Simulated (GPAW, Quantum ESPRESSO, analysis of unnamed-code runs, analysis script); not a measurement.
Computed results, one entry a study.

### Hf_Al in Al2O3 (R-3c): levels and formation energies (Quantum ESPRESSO)

The cell holds 80 atoms: 31 Al, 1 Hf and 48 O. Cell: a = 10.292 Å, b = 10.292 Å, c = 10.292 Å, α = 55.4°, β = 55.4°, γ = 55.4°. It derives from Al2O3 (space group R-3c). Nearest the centre at fractional (0.426, 0.426, 0.426): Hf2 at 0.18 Å, O25 at 2.05 Å, O18 at 2.06 Å, O47 at 2.06 Å, O20 at 2.07 Å, O26 at 2.07 Å, O49 at 2.07 Å, Al1 at 2.63 Å.

| Quantity | Value |
| --- | --- |
| method | Quantum ESPRESSO plane-wave DFT, PBEsol, GBRV 1.5 PBEsol potentials; relaxation of all atoms of a defect supercell (and 2 further levels or steps) |
| program | Quantum ESPRESSO 7.5 and analysis script |
| settings of one run | k points one point (1/4, 1/4, 1/4), cutoff 544.228 eV, 201 bands, valence O: 6.0, Al: 3.0, Hf: 12.0 e, potential kinds O: us, Al: us, Hf: us, pp set GBRV 1.5 PBEsol, ecut scale 0.9, cell from relaxed with Quantum ESPRESSO at this level in an earlier run |
| cost | 2 runs, 75 min in all on 4 MPI ranks of Arm Neoverse N1, shared host (the runs of this entry) |
| notes | The program’s warnings: negative rho and the system is metallic, specify occupations. Keep in mind: one k-point off the zone centre stands for the whole zone; PBEsol makes the gap too small and tends to spread out bound carriers; spin–orbit coupling, which can matter with heavy atoms, is left out. |
| gap of the host | 5.99 eV |
| formation energy at charge plus 1, Fermi level at the valence top, the exchanged atoms from their elements | -2.61 eV |
| formation energy at charge 0, Fermi level at the valence top, the exchanged atoms from their elements | 3.05 eV |

With Quantum ESPRESSO, Hf_Al has (+1/0) at 5.66 eV from the valence top, in doubt (see the remarks), in a gap of 5.99 eV (charges 0 to +1 were run). The largest correction, 0.470 eV at charge +1, is 0.227 eV from the point charge and 0.243 eV from the shift.

[Hosts, paths, dates, database ids (printed as entryN), source tags and the programs' standing remarks are cut or masked in the printed files.]
